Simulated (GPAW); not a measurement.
# Dielectric function and optical constants of AgI

Aim: the dielectric function of AgI, and the optical constants that follow from it. The cell comes from an older database entry, whose edges can differ from later determinations, mostly by under a per cent.

Calculated with GPAW 26.7.0; DFT, PBE, plane-wave PAW (GPAW data sets), scalar-relativistic, RPA, optical limit.

The database entry behind the starting cell differs from later determinations by our own check (about 0.3 % short), so it need not match the best structure at ambient conditions.

### 1. Set-up

Symmetry: F-43m, No. 216, cubic system. Conventional cell: a = 6.473 Å, b = 6.473 Å, c = 6.473 Å, α = 90.00°, β = 90.00°, γ = 90.00°. Nearest to I lie 4 Ag at 2.80 Å. Nearest to Ag lie 4 I at 2.80 Å. Farther neighbours and most contacts between anions are not listed.

Coordinates:

```cif
data_structure
_symmetry_space_group_name_H-M 'P 1'
_symmetry_Int_Tables_number 1
_cell_length_a 4.5771
_cell_length_b 4.5771
_cell_length_c 4.5771
_cell_angle_alpha 60.000
_cell_angle_beta 60.000
_cell_angle_gamma 60.000
_cell_volume 67.80
loop_
_atom_site_label
_atom_site_type_symbol
_atom_site_fract_x
_atom_site_fract_y
_atom_site_fract_z
_atom_site_occupancy
I1 I 0.75000 0.75000 0.75000 1
Ag2 Ag 0.00000 0.00000 0.00000 1
```

### 2. Ground state

First the ground state: is it a metal or has it a gap?

This step: DFT, PBE, plane-wave PAW (GPAW data sets), scalar-relativistic, ground state (GPAW 26.7.0).

gs.py reads:

```python
from ase import Atoms
from ase.dft.bandgap import bandgap
from gpaw import GPAW, PW, FermiDirac

atoms = Atoms(['I', 'Ag'],
              cell=[[0.000000000000, 3.236500000000, 3.236500000000],
                    [3.236500000000, 0.000000000000, 3.236500000000],
                    [3.236500000000, 3.236500000000, 0.000000000000]],
              scaled_positions=[[0.750000000000, 0.750000000000, 0.750000000000],
                                [0.000000000000, 0.000000000000, 0.000000000000]],
              pbc=[True, True, True])
atoms.calc = GPAW(mode=PW(500), xc='PBE', kpts={'size': (6, 6, 6), 'gamma': True},
                  occupations=FermiDirac(0.05), maxiter=150, txt='gs.txt')
print('energy (eV)', atoms.get_potential_energy())
print('Fermi level (eV)', atoms.calc.get_fermi_level())
print('valence electrons', atoms.calc.get_number_of_electrons())
print('gap (eV)', bandgap(atoms.calc, output=None)[0])
print('direct gap (eV)', bandgap(atoms.calc, direct=True, output=None)[0])
atoms.calc.write('gs.gpw')
```

On the command line:

```bash
$ OMP_NUM_THREADS=1 python gs.py
```

Numbers of over 12 decimals in the logs are rounded to 6 here.

The log of the run:

```text
__  _  _
 | _ |_)|_||  |
 |__||  | ||/\| - 26.7.0

Versions:
  Python: 3.12.14
  ASE:    3.29.0
  Numpy:  2.5.5
  Scipy:  1.18.1
  Libxc:  7.0.0

Input parameters:
  mode=PW(ecut=500.0),
  kpts=MonkhorstPack(size=(6, 6, 6), gamma=True),
  maxiter=150,
  occupations=Occupations(name='fermi-dirac', width=0.05, fixmagmom=False),
  xc=XC(name='PBE')

Diagonalizing LCAO Hamiltonian
Converting LCAO to pw mode

                      I

       Ag

Atoms  # Å, Bohr magnetons
|   | symbol |        x |        y |        z |    initial magnetic moments |
| 0 |      I | 4.854750 | 4.854750 | 4.854750 | ( 0.0000,  0.0000,  0.0000) |
| 1 |     Ag | 0.000000 | 0.000000 | 0.000000 | ( 0.0000,  0.0000,  0.0000) |

Unit cell  # Å
| periodic |        x |        y |        z |  lengths |    angles |
|      yes | 0.000000 | 3.236500 | 3.236500 | 4.577102 | 60.000000 |
|      yes | 3.236500 | 0.000000 | 3.236500 | 4.577102 | 60.000000 |
|      yes | 3.236500 | 3.236500 | 0.000000 | 4.577102 | 60.000000 |

Number of symmetries: 24
Symmetry operations  # r_c * U_cc + t_c -> r_c
|    | kind |            matrix            |
|  0 |  E   |  1, 0, 0,  0, 1, 0,  0, 0, 1 |
|  1 |  σ   |  1, 0, 0,  0, 0, 1,  0, 1, 0 |
|  2 |  σ   |  1, 0,-1,  0, 1,-1,  0, 0,-1 |
|  3 |  C3  |  1, 0,-1,  0, 0,-1,  0, 1,-1 |
|  4 |  C3  |  1,-1, 0,  0,-1, 1,  0,-1, 0 |
|  5 |  σ   |  1,-1, 0,  0,-1, 0,  0,-1, 1 |
|  6 |  σ   |  0, 1, 0,  1, 0, 0,  0, 0, 1 |
|  7 |  C3  |  0, 1, 0,  0, 0, 1,  1, 0, 0 |
|  8 |  C2  |  0, 1,-1,  1, 0,-1,  0, 0,-1 |
|  9 |  S4  |  0, 1,-1,  0, 0,-1,  1, 0,-1 |
| 10 |  C3  |  0, 0, 1,  1, 0, 0,  0, 1, 0 |
| 11 |  σ   |  0, 0, 1,  0, 1, 0,  1, 0, 0 |
| 12 |  S4  |  0, 0,-1,  1, 0,-1,  0, 1,-1 |
| 13 |  C3  |  0, 0,-1,  0, 1,-1,  1, 0,-1 |
| 14 |  S4  |  0,-1, 1,  1,-1, 0,  0,-1, 0 |
| 15 |  C2  |  0,-1, 1,  0,-1, 0,  1,-1, 0 |
| 16 |  C3  |  0,-1, 0,  1,-1, 0,  0,-1, 1 |
| 17 |  S4  |  0,-1, 0,  0,-1, 1,  1,-1, 0 |
| 18 |  S4  | -1, 1, 0, -1, 0, 1, -1, 0, 0 |
| 19 |  C3  | -1, 1, 0, -1, 0, 0, -1, 0, 1 |
| 20 |  C3  | -1, 0, 1, -1, 1, 0, -1, 0, 0 |
| 21 |  S4  | -1, 0, 1, -1, 0, 0, -1, 1, 0 |
| 22 |  σ   | -1, 0, 0, -1, 1, 0, -1, 0, 1 |
| 23 |  C2  | -1, 0, 0, -1, 0, 1, -1, 1, 0 |

BZ-sampling:
  Number of BZ points: 216
  Number of IBZ points: 16

  Monkhorst-Pack size: [6, 6, 6]
  Monkhorst-Pack shift: [0.083333, 0.083333, 0.083333]

K-points  # in reciprocal-cell coordinates
|     |                                coordinates |     weight |
|   0 | (  0.00000000,   0.00000000,   0.00000000) | 0.00462963 |
|   1 | (  0.16666667,   0.16666667,   0.00000000) | 0.02777778 |
|   2 | (  0.16666667,   0.16666667,   0.16666667) | 0.03703704 |
|   3 | (  0.33333333,   0.16666667,   0.16666667) | 0.05555556 |
|   4 | (  0.33333333,   0.33333333,  -0.33333333) | 0.05555556 |
|   5 | (  0.33333333,   0.33333333,   0.00000000) | 0.02777778 |
|   6 | (  0.33333333,   0.33333333,   0.16666667) | 0.11111111 |
|   7 | (  0.33333333,   0.33333333,   0.33333333) | 0.03703704 |
|   8 | (  0.50000000,   0.33333333,  -0.33333333) | 0.11111111 |
|   9 | (  0.50000000,   0.33333333,  -0.16666667) | 0.05555556 |
| ... |                                            |            |
|  15 | (  0.50000000,   0.50000000,   0.50000000) | 0.01851852 |

Plane wave coefficients: 1759
Cutoff: 500.0 eV

Spin-components: 1 (collinear spins)
Bands:           16
Projectors:      11
Spin-degeneracy: 2
Datatype:        complex128

Parallelization:
  kpt:    1
  domain: 1
  band:   1

Density:
  Valence electrons: 24.0
  Components: 1
  Grid points: [24 24 24]
  Charge: 0.0  # |e|

Potential:
  Grid points: [24 24 24]

species:
  I:
    name:    Iodine
    id:
    Z:       53.0
    valence: 7
    core:    46
    charge:  0.0  # [|e|]
    compensation charges:
      type: gauss
      rc: 0.37  # [Å]
      lmax: 2
    cutoffs:
      filter: 2.06  # [Å]
      core: 2.90  # [Å]
    projectors
    | kind |    occ | energy [eV] | rcut [Å] |
    |   5s |  2.000 |     -17.382 |    1.164 |
    |   5p |  5.000 |      -7.088 |    1.164 |
    |    s |        |       9.829 |    1.164 |
    |    p |        |      20.123 |    1.164 |
    |    d |        |       0.000 |    1.164 |

    Using partial waves for I as LCAO basis

  Ag:
    name:    Silver
    id:
    Z:       47.0
    valence: 17
    core:    30
    charge:  0.0  # [|e|]
    compensation charges:
      type: gauss
      rc: 0.40  # [Å]
      lmax: 2
    cutoffs:
      filter: 2.35  # [Å]
      core: 2.19  # [Å]
    projectors
    | kind |    occ | energy [eV] | rcut [Å] |
    |   5s |  1.000 |      -4.401 |    1.286 |
    |   4p |  6.000 |     -58.577 |    1.328 |
    |   5p |  0.000 |      -0.738 |    1.328 |
    |   4d | 10.000 |      -7.446 |    1.180 |
    |    s |        |      22.811 |    1.286 |
    |    d |        |      19.766 |    1.180 |

    Using partial waves for Ag as LCAO basis

Reference energy: -338138.622020  # eV

eigensolver:
  PPCG
  Converge bands: occupied
  niter=2

density mixing:
  MSR1-Mixer
  Pratt-step length: 0.05
  Maximum mixing coefficient: 0.75
  Old densities: 10
  SVD Regularization: 0.005
  Good broyden scale: 1.0
  Trust region scale: 1.0
  Backstep threshold: 4.0
  History deletion threshold: 6.0
  Fourier metric: weight=20.0, sigma=0.015

occupation numbers:
  Fermi-Dirac:
    width: 0.0500  # eV

poisson solver:
  ecut: 4000.0  # eV

xc functional:
  name: PBE with 2 nearest neighbor stencil

convergence criteria:
- Maximum [total energy] change in last 3 cyles: 0.0005 eV / valence electron
- Maximum integral of absolute [dens]ity change: 0.0001 electrons / valence electron
- Maximum integral of absolute [eigenst]ate change: 4e-08 eV^2 / valence electron
maximum number of iterations: 150

SCF iterations
|iter     |      energy | eigst |  dens |
|iter:   1||   -4.919478 | -0.55 |       |
|iter:   2||   -4.901367 | -2.71 | -1.61 |
|iter:   3||   -4.849119 | -1.97 | -1.65 |
|iter:   4||   -4.847434 | -3.21 | -2.00 |
|iter:   5||   -4.847495c| -4.00 | -2.34 |
|iter:   6||   -4.847514c| -5.73 | -3.34 |
|iter:   7||   -4.847518c| -6.79 | -3.74 |
|iter:   8||   -4.847518c| -7.53c| -4.85c|

Converged in 8 steps
SCF loop duration: 6.582 s (0.823 s/step)
Energy contributions relative to reference atoms: (reference = -338138.622020)

Energy contributions:
  Kinetic:          10.254138
  Coulomb:         -10.044694
  Zero:              0.078703
  External:          0.000000
  Xc:               -5.135664
  Entropy:          -0.000000
  Spinorbit:         0.000000
  ----------------------------
  Free energy:      -4.847518
  Extrapolated:     -4.847518

dipole moment: (-15.058898, -15.058898, -15.058898)  # |e|*Ang

Fermi level: 3.856
Eigenvalues  # (at kpt = [0.000, 0.000, 0.000])
| band index |      eig [eV] | occ [0-2] |
|          0 |       -50.960 |     2.000 |
|        ... |               |           |
|          4 |        -1.122 |     2.000 |
|          5 |        -1.122 |     2.000 |
|          6 |        -1.122 |     2.000 |
|          7 |         0.057 |     2.000 |
|          8 |         0.057 |     2.000 |
|          9 |         3.157 |     2.000 |
|         10 |         3.157 |     2.000 |
|         11 |         3.157 |     2.000 |
|         12 |         4.494 |     0.000 |
|         13 |         8.895 |     0.000 |
|         14 |         8.895 |     0.000 |
|         15 |         8.895 |     0.000 |

Gap: 1.337 eV
Transition (v -> c):
  (s=0, k=0, n=11, [0.00, 0.00, 0.00]) -> (s=0, k=0, n=12, [0.00, 0.00, 0.00])
No difference between direct/indirect transitions

--- standard output ---
energy (eV) -4.847518
Fermi level (eV) 3.855531
valence electrons 24.0
gap (eV) 1.337191
direct gap (eV) 1.337191
```

Wall time 8.1 s (1 thread of Arm Neoverse V1, shared host); peak memory 0.15 GiB.

Numbers from this step:

```
energy                 : -4.848 eV
Fermi energy           : 3.856 eV
gap on the k-mesh      : 1.337 eV
direct gap on the mesh : 1.337 eV
electrons              : 24
```

There is a gap, 1.34 eV on this mesh (points off the mesh can give less), so no carriers' term is needed.

### 3. Bands for the response

At the fixed density, many empty bands are solved on the mesh of the response, since the spectrum sums over them.

This step: DFT, PBE, plane-wave PAW (GPAW data sets), scalar-relativistic, bands at fixed density (GPAW 26.7.0).

nscf.py reads:

```python
from ase.dft.bandgap import bandgap
from gpaw import GPAW, FermiDirac

calc = GPAW('gs.gpw').fixed_density(kpts={'size': (9, 9, 9), 'gamma': True}, nbands=50, convergence={'bands': 44},
                                    occupations=FermiDirac(0.001), txt='nscf.txt')
print('gap (eV)', bandgap(calc, output=None)[0])
print('direct gap (eV)', bandgap(calc, direct=True, output=None)[0])
print('top band over the Fermi level (eV)', min(calc.get_eigenvalues(kpt=k)[43] for k in range(len(calc.get_ibz_k_points()))) - calc.get_fermi_level())
calc.write('full.gpw', mode='all')
```

On the command line:

```bash
$ OMP_NUM_THREADS=1 python nscf.py
```

The log of the run:

```text
Diagonalizing LCAO Hamiltonian
Converting LCAO to pw mode
convergence criteria:
- Maximum integral of absolute [eigenst]ate change: 4e-08 eV^2 / valence electron
maximum number of iterations: 150

SCF iterations
|iter     |      energy | eigst |  dens |
|iter:   1||             | +3.59 |       |
|iter:   2||             | +2.17 |       |
|iter:   3||             | +1.15 |       |
|iter:   4||             | -0.12 |       |
|iter:   5||             | -1.24 |       |
|iter:   6||             | -2.27 |       |
|iter:   7||             | -3.11 |       |
|iter:   8||             | -4.00 |       |
|iter:   9||             | -4.82 |       |
|iter:  10||             | -5.67 |       |
|iter:  11||             | -6.42 |       |
|iter:  12||             | -7.10 |       |
|iter:  13||             | -7.68c|       |
SCF steps: 13
  __  _  _
 | _ |_)|_||  |
 |__||  | ||/\| - 26.7.0

Versions:
  Python: 3.12.14
  ASE:    3.29.0
  Numpy:  2.5.5
  Scipy:  1.18.1
  Libxc:  7.0.0

Input parameters:
  mode=PW(ecut=500.0),
  convergence={'bands': 44},
  gpts=array([24, 24, 24]),
  kpts=MonkhorstPack(size=(9, 9, 9), gamma=True),
  maxiter=150,
  nbands=50,
  occupations=Occupations(name='fermi-dirac', width=0.001, fixmagmom=False),
  parallel={},
  xc=XC(name='PBE')

--- standard output ---
gap (eV) 1.337191
direct gap (eV) 1.337191
top band over the Fermi level (eV) 30.339226
```

Wall time 68 s (1 thread); peak memory 0.21 GiB.

[end of part 1 of 2]

[Machine, clock and banner lines and Python warnings are left out of the logs.]

[Logs are printed without paths, hosts, clocks, repeated set-up lines and the standing remarks that a program may print on its own settings, such as how far it seeks lower states.]

[Hosts, paths, dates, database ids (printed as entryN), source tags and the programs' standing remarks are cut or masked in the printed files.]
